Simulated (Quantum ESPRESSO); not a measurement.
# CdS (Hawleyite): functionals and potentials for phonons

Wanted: the same phonon run on CdS (Hawleyite) at several levels.

Main program and level: Quantum ESPRESSO 7.5; DFT LDA, scalar-relativistic, plane waves, GBRV ultrasoft pseudopotentials.

Report form: the programs' logs are mostly left out.

## (1) Starting point

The structure is cubic, space group F-43m (No. 216). Conventional cell: a = 5.833 Å, b = 5.833 Å, c = 5.833 Å, α = 90.00°, β = 90.00°, γ = 90.00°. Nearest to Cd lie 4 S at 2.53 Å. Nearest to S lie 4 Cd at 2.53 Å. Farther neighbours and most contacts between anions are not listed.

## (2) A first look

A cheap run with smearing and empty bands tells whether the crystal has a gap, which decides between fixed occupations and smearing later on.

File probe.in:

```
&CONTROL
  calculation = 'scf'
  prefix      = 'x'
  outdir      = './tmp'
  pseudo_dir  = './pseudo'
  tprnfor     = .true.
  tstress     = .true.
  verbosity   = 'high'
/
&SYSTEM
  ibrav       = 0
  nat         = 2
  ntyp        = 2
  ecutwfc     = 40.0
  ecutrho     = 240.0
  occupations = 'smearing'
  smearing    = 'gaussian'
  degauss     = 0.01
/
&ELECTRONS
  conv_thr         = 1.0d-07
  mixing_beta      = 0.7
  electron_maxstep = 100
/
ATOMIC_SPECIES
 Cd    112.4140  Cd.upf
 S      32.0600  S.upf
CELL_PARAMETERS angstrom
    -2.916500000    0.000000000    2.916500000
     0.000000000    2.916500000    2.916500000
    -2.916500000    2.916500000    0.000000000
ATOMIC_POSITIONS crystal
 Cd     0.000000000   0.000000000   0.000000000
 S      0.250000000   0.250000000   0.250000000
K_POINTS automatic
 6 6 6 0 0 0
```

The run is started by

```console
> OMP_NUM_THREADS=1 mpirun -n 4 pw.x -nk 4 -in probe.in > probe.out
```

The job ended after 2.6 s (4 MPI ranks of Arm Neoverse V1, shared host).

This step gave:

- volume per atom: 24.81 Å³
- pressure: -2.372 GPa
- gap on the k-mesh: 0.8287 eV

A gap of 0.83 eV opens on this mesh, so the crystal is taken as an insulator; the start stands at -2.4 GPa.

## (3) Relaxing the cell and atoms

The relaxation runs at a cutoff a fifth above that of the response, since stress converges more slowly with the basis than frequencies do. Forces and stress are brought to rest with tight thresholds.

File relax.in:

```
&CONTROL
  calculation   = 'vc-relax'
  prefix        = 'x'
  outdir        = './tmp'
  pseudo_dir    = './pseudo'
  tprnfor       = .true.
  tstress       = .true.
  forc_conv_thr = 2.0d-05
  etot_conv_thr = 1.0d-07
  nstep         = 40
/
&SYSTEM
  ibrav       = 0
  nat         = 2
  ntyp        = 2
  ecutwfc     = 48
  ecutrho     = 288.0
  occupations = 'fixed'
  nbnd        = 11
/
&ELECTRONS
  conv_thr         = 1.0d-11
  mixing_beta      = 0.7
  electron_maxstep = 100
/
&IONS
/
&CELL
  press_conv_thr = 0.2
/
ATOMIC_SPECIES
 Cd    112.4140  Cd.upf
 S      32.0600  S.upf
CELL_PARAMETERS angstrom
    -2.916500000    0.000000000    2.916500000
     0.000000000    2.916500000    2.916500000
    -2.916500000    2.916500000    0.000000000
ATOMIC_POSITIONS crystal
 Cd     0.000000000   0.000000000   0.000000000
 S      0.250000000   0.250000000   0.250000000
K_POINTS automatic
 8 8 8 0 0 0
```

The run is started by

```console
> OMP_NUM_THREADS=1 mpirun -n 4 pw.x -nk 4 -in relax.in > relax.out
```

Wall time 35 s (4 MPI ranks).

Step by step:

```tsv
step	energy less that of the first step (eV)	largest force (eV/Å)	pressure (GPa)	volume (Å³)
1	0.0000	0.0000	-2.32	49.62
2	-0.0073	0.0000	-1.65	49.03
3	-0.0132	0.0000	-0.57	48.16
4	-0.0140	0.0000	0.03	47.72
5	-0.0140	0.0000	0.00	47.74
6	-0.0140	0.0000	0.00	47.74
7	-0.0109	0.0000	0.12	47.74
```

```tsv
conventional cell, symmetrised	before	after	change
a (Å)	5.833	5.759	-1.3 %
b (Å)	5.833	5.759	-1.3 %
c (Å)	5.833	5.759	-1.3 %
volume (Å³/atom)	24.81	23.87	-3.8 %
```

Final coordinates:

```
Cd S
1.0
    -2.87933    0.00000    2.87933
     0.00000    2.87933    2.87933
    -2.87933    2.87933    0.00000
Cd S
1 1
Direct
  0.00000 0.00000 0.00000
  0.25000 0.25000 0.25000
```

The last row of the table of steps is pw.x's closing run on a basis chosen anew for the final cell, so its energy can jump.

This step gave:

| Property | Result |
| --- | --- |
| volume per atom | 23.87 Å³ |
| pressure | 0.1160 GPa |
| gap on the k-mesh | 0.9089 eV |

The volume changes by -3.8 % from the cell with which this run began.

## (4) Relaxation

A variable-cell run keeps the plane waves of its start, so its end shows a stress on a fresh basis; a second run from that cell removes it.

relax.in: that of step 3 with these lines changed.

```diff
@@ -34,5 +34,5 @@
 CELL_PARAMETERS angstrom
-    -2.916500000    0.000000000    2.916500000
-     0.000000000    2.916500000    2.916500000
-    -2.916500000    2.916500000    0.000000000
+    -2.879325150    0.000000000    2.879325150
+     0.000000000    2.879325150    2.879325150
+    -2.879325150    2.879325150    0.000000000
 ATOMIC_POSITIONS crystal
```

Run time: 28 s. Hardware: 4 MPI ranks; 1.9 min of CPU time.

Little changed from the start: no atom moved by 0.005 Å and no cell edge by 0.1 %.

Read from the output:

| Item | Value |
| --- | --- |
| volume per atom | 23.91 Å³ |
| pressure | -0.003000 GPa |
| gap on the k-mesh | 0.9056 eV |

## (5) Self-consistent run for the response

Perturbation theory inherits every error of the wavefunctions, so the threshold is set near the limit of the arithmetic. With a gap, occupations are fixed, which also allows the response to an electric field.

File scf.in:

```
&CONTROL
  calculation = 'scf'
  prefix      = 'x'
  outdir      = './tmp'
  pseudo_dir  = './pseudo'
  tprnfor     = .true.
  tstress     = .true.
/
&SYSTEM
  ibrav       = 0
  nat         = 2
  ntyp        = 2
  ecutwfc     = 40.0
  ecutrho     = 240.0
  occupations = 'fixed'
  nbnd        = 11
/
&ELECTRONS
  conv_thr         = 1.0d-12
  mixing_beta      = 0.7
  electron_maxstep = 100
/
ATOMIC_SPECIES
 Cd    112.4140  Cd.upf
 S      32.0600  S.upf
CELL_PARAMETERS angstrom
    -2.880990076    0.000000000    2.880990076
     0.000000000    2.880990076    2.880990076
    -2.880990076    2.880990076    0.000000000
ATOMIC_POSITIONS crystal
 Cd     0.000000000   0.000000000   0.000000000
 S      0.250000000   0.250000000   0.250000000
K_POINTS automatic
 8 8 8 0 0 0
```

The run is started by

```console
> OMP_NUM_THREADS=1 mpirun -n 4 pw.x -nk 4 -in scf.in > scf.out
```

Elapsed: 4.8 s, on 4 MPI ranks.

This step gave:

- pressure: -0.021 GPa
- gap on the k-mesh: 0.9054 eV

The cell stands at -0.021 GPa, close enough for phonons.

## (6) Linear response at Γ

At q = 0 one unit cell holds all displacements; symmetry groups them into irreducible representations that are solved one by one. The response to a field gives ε∞ and the Born charges, which polar modes need.

File ph.in:

```
phonons
&INPUTPH
  prefix = 'x'
  outdir = './tmp'
  fildyn = 'g.dyn'
  tr2_ph = 1.0d-18
  epsil  = .true.
/
0.000000000000 0.000000000000 0.000000000000
```

The run is started by

```console
> OMP_NUM_THREADS=1 mpirun -n 4 ph.x -nk 4 -in ph.in > ph.out
```

The job ended after 69 s (4 MPI ranks; 4.6 min of CPU time).

This step gave:

- miss of the charge sum rule: 0.01903 e
- largest acoustic frequency at the zone centre before the sum rule: -8.07 cm⁻¹
- highest optical zone-centre mode (no LO-TO term): 245.2 cm⁻¹
- lowest optical zone-centre mode: 245.2 cm⁻¹
- mean high-frequency dielectric constant: 7.677
- largest Born charge in size (third of the trace): 2.201 e

Born charge (rows field, columns displacement), before the sum rule (e), principal values of the symmetric part by kind of site:

```tsv
atom	atoms with these values	low	middle	high	mean
Cd1	1	2.18	2.18	2.18	2.18
S2	1	-2.20	-2.20	-2.20	-2.20
```

In full for Cd1:

```
2.18 0.00 0.00
0.00 2.18 0.00
0.00 0.00 2.18
```

High-frequency dielectric tensor:

```
7.68 0.00 0.00
0.00 7.68 0.00
0.00 0.00 7.68
```

The acoustic modes at Γ come out as far as 8.1 cm⁻¹ from zero, where they should vanish, a small numerical error; the Born charges miss their sum rule by 0.019 e, which is good.

## (7) Modes with the sum rule

A rigid shift of the crystal must cost nothing, but grids and finite bases break this; the acoustic sum rule is imposed before the matrix is diagonalised again. With Born charges the intensities follow, and the static dielectric tensor.

File dynmat.in:

```
&INPUT
  fildyn = 'g.dyn'
  asr    = 'simple'
  fileig = 'dynmat.eig'
  lperm  = .true.
/
```

The run is started by

```console
> dynmat.x -in dynmat.in > dynmat.out
```

The job ended after 0.45 s (1 thread).

This step gave:

```
highest optical zone-centre mode (no LO-TO term) : 245.3 cm⁻¹
lowest optical zone-centre mode                  : 245.3 cm⁻¹
mean static dielectric constant                  : 10.97
```

Unit eigenvectors of the mass-weighted matrix after the sum rule; no LO-TO term. Modes at Γ, with each element's share of the kinetic energy:

```tsv
mode	frequency (cm⁻¹)	symmetry	Cd %	S %
1	0.0	acoustic	78	22
2	0.0	acoustic	78	22
3	0.0	acoustic	78	22
4	245.3	T2	22	78
5	245.3	T2	22	78
6	245.3	T2	22	78
```

Displacements in mode 5 (245.3 cm⁻¹), the largest set to 1:
```
Cd1  0.00  0.00 -0.29
S2   0.00  0.00  1.00
```

Degenerate modes summed, no LO-TO term. Infrared lines, with heights relative to the strongest:

```tsv
position (cm⁻¹)	lines merged	label	IR intensity, relative
245	3	T2	100
```

Static dielectric tensor (ions relaxed, fixed cell):

```
10.97  0.00  0.00
 0.00 10.97  0.00
 0.00  0.00 10.97
```

The rule moves no optical mode by more than 0.2 cm⁻¹.

## (8) Modes along a direction of q (1 0 0)

A longitudinal polar mode sets up a macroscopic field that stiffens it; the term hangs on the direction from which q goes to zero.

File dynmat.in:

```
&INPUT
  fildyn = 'g.dyn'
  asr    = 'simple'
  fileig = 'dynmat.eig'
  q(1)   = 1.0
  q(2)   = 0.0
  q(3)   = 0.0
/
```

The run is started by

```console
> dynmat.x -in dynmat.in > dynmat.out
```

The job ended after 0.45 s (1 thread).

This step gave:

```
highest mode moved by the LO-TO term : 293.2 cm⁻¹
```

Zone-centre frequencies as printed; negative means imaginary. Modes:

```tsv
mode	frequency (cm⁻¹)
1	0
2	0
3	0
4	245.3
5	245.3
6	293.2
```

The field moves one mode, from 245 to 293 cm⁻¹; the others stay.

## (9) Relaxation, PBE, GBRV ultrasoft

The potential files change with the level, under the same file names as before.

This step: DFT PBE, scalar-relativistic, plane waves, GBRV ultrasoft pseudopotentials (Quantum ESPRESSO 7.5).

relax.in: that of step 4 with these lines changed.

```diff
@@ -34,5 +34,5 @@
 CELL_PARAMETERS angstrom
-    -2.879325150    0.000000000    2.879325150
-     0.000000000    2.879325150    2.879325150
-    -2.879325150    2.879325150    0.000000000
+    -2.880990076    0.000000000    2.880990076
+     0.000000000    2.880990076    2.880990076
+    -2.880990076    2.880990076    0.000000000
 ATOMIC_POSITIONS crystal
```

The run is started by

```console
> OMP_NUM_THREADS=1 mpirun -n 4 pw.x -nk 4 -in relax.in > relax.out
```

Run time: 37 s. Hardware: 4 MPI ranks; 2.5 min of CPU time.

Step by step:

```tsv
step	energy less that of the first step (eV)	largest force (eV/Å)	pressure (GPa)	volume (Å³)
1	0.0000	0.0000	5.64	47.83
2	-0.0398	0.0000	3.59	49.21
3	-0.0649	0.0000	1.62	50.77
4	-0.0722	0.0000	0.14	52.13
5	-0.0722	0.0000	0.01	52.26
6	-0.0722	0.0000	0.00	52.27
7	-0.0756	0.0000	-0.17	52.27
```

```tsv
conventional cell, symmetrised	before	after	change
a (Å)	5.762	5.935	+3.0 %
b (Å)	5.762	5.935	+3.0 %
c (Å)	5.762	5.935	+3.0 %
volume (Å³/atom)	23.91	26.13	+9.3 %
```

Final coordinates:

```xyz
2
Lattice="-2.9676 0.0000 2.9676 0.0000 2.9676 2.9676 -2.9676 2.9676 0.0000" Properties=species:S:1:pos:R:3 pbc="T T T"
Cd    0.0000    0.0000    0.0000
S    -1.4838    1.4838    1.4838
```

This step gave:

* volume per atom: 26.13 Å³
* pressure: -0.1730 GPa
* gap on the k-mesh: 1.003 eV

The volume changes by +9.3 % from the cell with which this run began.

## (10) Relaxing the cell and atoms, PBE, GBRV ultrasoft

relax.in: that of step 9 with these lines changed.

```diff
@@ -34,5 +34,5 @@
 CELL_PARAMETERS angstrom
-    -2.880990076    0.000000000    2.880990076
-     0.000000000    2.880990076    2.880990076
-    -2.880990076    2.880990076    0.000000000
+    -2.967610812    0.000000000    2.967610812
+     0.000000000    2.967610812    2.967610812
+    -2.967610812    2.967610812    0.000000000
 ATOMIC_POSITIONS crystal
```

The job ended after 30 s (4 MPI ranks).

Step by step:

```tsv
step	energy less that of the first step (eV)	largest force (eV/Å)	pressure (GPa)	volume (Å³)
1	0.0000	0.0000	-0.17	52.27
2	0.0000	0.0000	-0.13	52.22
3	-0.0001	0.0000	-0.06	52.15
4	-0.0001	0.0000	0.00	52.09
5	-0.0001	0.0000	0.00	52.09
6	0.0001	0.0000	0.01	52.09
```

```tsv
conventional cell, symmetrised	before	after	change
a (Å)	5.935	5.929	-0.1 %
b (Å)	5.935	5.929	-0.1 %
c (Å)	5.935	5.929	-0.1 %
volume (Å³/atom)	26.13	26.05	-0.3 %
```

Final coordinates:

```
CELL_PARAMETERS angstrom
-2.96427 0.00000 2.96427
0.00000 2.96427 2.96427
-2.96427 2.96427 0.00000
ATOMIC_POSITIONS crystal
Cd 0.00000 0.00000 0.00000
S 0.25000 0.25000 0.25000
```

Read from the output:

```yaml
volume_per_atom: 26.05 Å³
pressure: 0.009 GPa
gap_on_the_k_mesh: 1.010 eV
```

The volume changes by -0.3 % from the cell with which this run began.

## (11) Ground state, PBE, GBRV ultrasoft

scf.in: that of step 5 with these lines changed.

```diff
@@ -26,5 +26,5 @@
 CELL_PARAMETERS angstrom
-    -2.880990076    0.000000000    2.880990076
-     0.000000000    2.880990076    2.880990076
-    -2.880990076    2.880990076    0.000000000
+    -2.964270296    0.000000000    2.964270296
+     0.000000000    2.964270296    2.964270296
+    -2.964270296    2.964270296    0.000000000
 ATOMIC_POSITIONS crystal
```

The run is started by

```console
> OMP_NUM_THREADS=1 mpirun -n 4 pw.x -nk 4 -in scf.in > scf.out
```

The job ended after 5 s (4 MPI ranks; 20 s of CPU time).

This step gave:

```yaml
pressure: 0.033 GPa
```

## (12) Linear response at Γ, PBE, GBRV ultrasoft

It starts from a fresh copy of the ground state of step 11.

ph.in is that of step 6.

The run is started by

```console
> OMP_NUM_THREADS=1 mpirun -n 4 ph.x -nk 4 -in ph.in > ph.out
```

It took 72 s on 4 MPI ranks.

This step gave:

| Item | Value |
| --- | --- |
| miss of the charge sum rule | 0.01032 e |
| largest acoustic frequency at the zone centre before the sum rule | 6.39 cm⁻¹ |
| highest optical zone-centre mode (no LO-TO term) | 218.2 cm⁻¹ |
| lowest optical zone-centre mode | 218.2 cm⁻¹ |
| mean high-frequency dielectric constant | 6.859 |
| largest Born charge in size (third of the trace) | 2.275 e |

Born charge (rows field, columns displacement), before the sum rule (e), principal values of the symmetric part by kind of site:

```tsv
atom	atoms with these values	low	middle	high	mean
Cd1	1	2.27	2.27	2.27	2.27
S2	1	-2.28	-2.28	-2.28	-2.28
```

In full for Cd1:

```
2.27 0.00 0.00
0.00 2.27 0.00
0.00 0.00 2.27
```

The acoustic modes at Γ come out as far as 6.4 cm⁻¹ from zero, where they should vanish, a small numerical error; the Born charges miss their sum rule by 0.010 e, which is good.

## (13) Modes with the sum rule, PBE, GBRV ultrasoft

File dynmat.in:

```
&INPUT
  fildyn = 'g.dyn'
  asr    = 'simple'
  fileig = 'dynmat.eig'
  lperm  = .true.
/
```

The run is started by

```console
> dynmat.x -in dynmat.in > dynmat.out
```

Elapsed: 0.45 s, on 1 thread.

Numbers from this step:

```yaml
highest_optical_zone_centre_mode_no_lo_to_term: 217.8 cm⁻¹
lowest_optical_zone_centre_mode: 217.8 cm⁻¹
```

Unit eigenvectors of the mass-weighted matrix after the sum rule; no LO-TO term. Modes at Γ, with each element's share of the kinetic energy:

```tsv
mode	frequency (cm⁻¹)	symmetry	Cd %	S %
1	0.0	acoustic	78	22
2	0.0	acoustic	78	22
3	0.0	acoustic	78	22
4	217.8	T2	22	78
5	217.8	T2	22	78
6	217.8	T2	22	78
```

With PBE and GBRV ultrasoft the highest optical mode lies at 218 cm⁻¹, -11.2 % from the first level, in a cell 8.9 % larger.

## (14) Check by a frozen phonon, PBE, GBRV ultrasoft

The atoms are moved along one mode, by 0.015 Å at most in any Cartesian component, and the restoring forces give its frequency without the response code: a check of the response kernel of this functional.

frozen.in, as its differences from scf.in of step 11:

```diff
@@ -6,3 +6,2 @@
   tprnfor     = .true.
-  tstress     = .true.
 /
@@ -18,3 +17,3 @@
 &ELECTRONS
-  conv_thr         = 1.0d-12
+  conv_thr         = 1.0d-11
   mixing_beta      = 0.7
@@ -30,4 +29,4 @@
 ATOMIC_POSITIONS crystal
- Cd     0.000000000   0.000000000   0.000000000
- S      0.250000000   0.250000000   0.250000000
+ Cd    -0.000721623  -0.000721623   0.000721623
+ S      0.252530134   0.252530134   0.247469866
 K_POINTS automatic
```

The run is started by

```console
> OMP_NUM_THREADS=1 mpirun -n 4 pw.x -nk 4 -in frozen.in > frozen.out
```

It took 9.7 s on 4 MPI ranks.

Numbers from this step:

| Item | Value |
| --- | --- |
| gap on the k-mesh | 1.004 eV |
| frequency from the forces | 218 cm⁻¹ |
| frequency from linear response | 217.8 cm⁻¹ |

The forces give 218.0 cm⁻¹ against 217.8 cm⁻¹ from linear response after the sum rule and 218.2 cm⁻¹ before it.

## (15) Relaxation, optB88-vdW, GBRV ultrasoft

The potential files stay those of the level before; they were made for another functional, which input_dft overrides.

This step: DFT optB88-vdW, scalar-relativistic, plane waves, GBRV ultrasoft pseudopotentials (Quantum ESPRESSO 7.5).

relax.in: that of step 10 with these lines changed.

```diff
@@ -17,2 +17,3 @@
   ecutrho     = 288.0
+  input_dft   = 'vdw-df-obk8'
   occupations = 'fixed'
@@ -34,5 +35,5 @@
 CELL_PARAMETERS angstrom
-    -2.967610812    0.000000000    2.967610812
-     0.000000000    2.967610812    2.967610812
-    -2.967610812    2.967610812    0.000000000
+    -2.880990076    0.000000000    2.880990076
+     0.000000000    2.880990076    2.880990076
+    -2.880990076    2.880990076    0.000000000
 ATOMIC_POSITIONS crystal
```

The run is started by

```console
> OMP_NUM_THREADS=1 mpirun -n 4 pw.x -nk 4 -in relax.in > relax.out
```

Wall time 67 s (4 MPI ranks).

The steps of the relaxation:

```tsv
step	energy less that of the first step (eV)	largest force (eV/Å)	pressure (GPa)	volume (Å³)
1	0.0000	0.0000	5.11	47.83
2	-0.0325	0.0000	3.23	49.08
3	-0.0527	0.0000	1.40	50.49
4	-0.0580	0.0000	0.11	51.63
5	-0.0580	0.0000	0.01	51.73
6	-0.0580	0.0000	0.00	51.73
7	-0.0616	0.0000	-0.17	51.73
```

```tsv
conventional cell, symmetrised	before	after	change
a (Å)	5.762	5.915	+2.7 %
b (Å)	5.762	5.915	+2.7 %
c (Å)	5.762	5.915	+2.7 %
volume (Å³/atom)	23.91	25.87	+8.2 %
```

The relaxed structure:

```
CELL_PARAMETERS angstrom
-2.95743 0.00000 2.95743
0.00000 2.95743 2.95743
-2.95743 2.95743 0.00000
ATOMIC_POSITIONS crystal
Cd 0.00000 0.00000 0.00000
S 0.25000 0.25000 0.25000
```

Numbers from this step:

* volume per atom: 25.87 Å³
* pressure: -0.1690 GPa
* gap on the k-mesh: 0.8915 eV

The volume changes by +8.2 % from the cell with which this run began.

## (16) Relaxing the cell and atoms, optB88-vdW, GBRV ultrasoft

relax.in: that of step 15 with these lines changed.

```diff
@@ -35,5 +35,5 @@
 CELL_PARAMETERS angstrom
-    -2.880990076    0.000000000    2.880990076
-     0.000000000    2.880990076    2.880990076
-    -2.880990076    2.880990076    0.000000000
+    -2.957432696    0.000000000    2.957432696
+     0.000000000    2.957432696    2.957432696
+    -2.957432696    2.957432696    0.000000000
 ATOMIC_POSITIONS crystal
```

It took 57 s on 4 MPI ranks.

Relaxation path:

```tsv
step	energy less that of the first step (eV)	largest force (eV/Å)	pressure (GPa)	volume (Å³)
1	0.0000	0.0000	-0.17	51.73
2	0.0000	0.0000	-0.12	51.69
3	-0.0001	0.0000	-0.05	51.62
4	-0.0001	0.0000	0.00	51.57
5	-0.0001	0.0000	0.00	51.57
6	0.0002	0.0000	0.01	51.57
```

```tsv
conventional cell, symmetrised	before	after	change
a (Å)	5.915	5.909	-0.1 %
b (Å)	5.915	5.909	-0.1 %
c (Å)	5.915	5.909	-0.1 %
volume (Å³/atom)	25.87	25.79	-0.3 %
```

Final coordinates:

```cif
data_structure
_symmetry_space_group_name_H-M 'P 1'
_symmetry_Int_Tables_number 1
_cell_length_a 4.1781
_cell_length_b 4.1781
_cell_length_c 4.1781
_cell_angle_alpha 60.000
_cell_angle_beta 60.000
_cell_angle_gamma 60.000
_cell_volume 51.57
loop_
_atom_site_label
_atom_site_type_symbol
_atom_site_fract_x
_atom_site_fract_y
_atom_site_fract_z
_atom_site_occupancy
Cd1 Cd 0.00000 0.00000 0.00000 1
S2 S 0.25000 0.25000 0.25000 1
```

This step gave:

```
volume per atom   : 25.79 Å³
pressure          : 0.009 GPa
gap on the k-mesh : 0.8987 eV
```

The volume changes by -0.3 % from the cell with which this run began.

[end of part 1 of 2]

[Host names and launcher messages were left out of these logs when they were recorded.]

[Logs are printed without paths, hosts, clocks, repeated set-up lines and the standing remarks that a program may print on its own settings, such as how far it seeks lower states.]

[Hosts, paths, dates, database ids (printed as entryN), source tags and the programs' standing remarks are cut or masked in the printed files.]
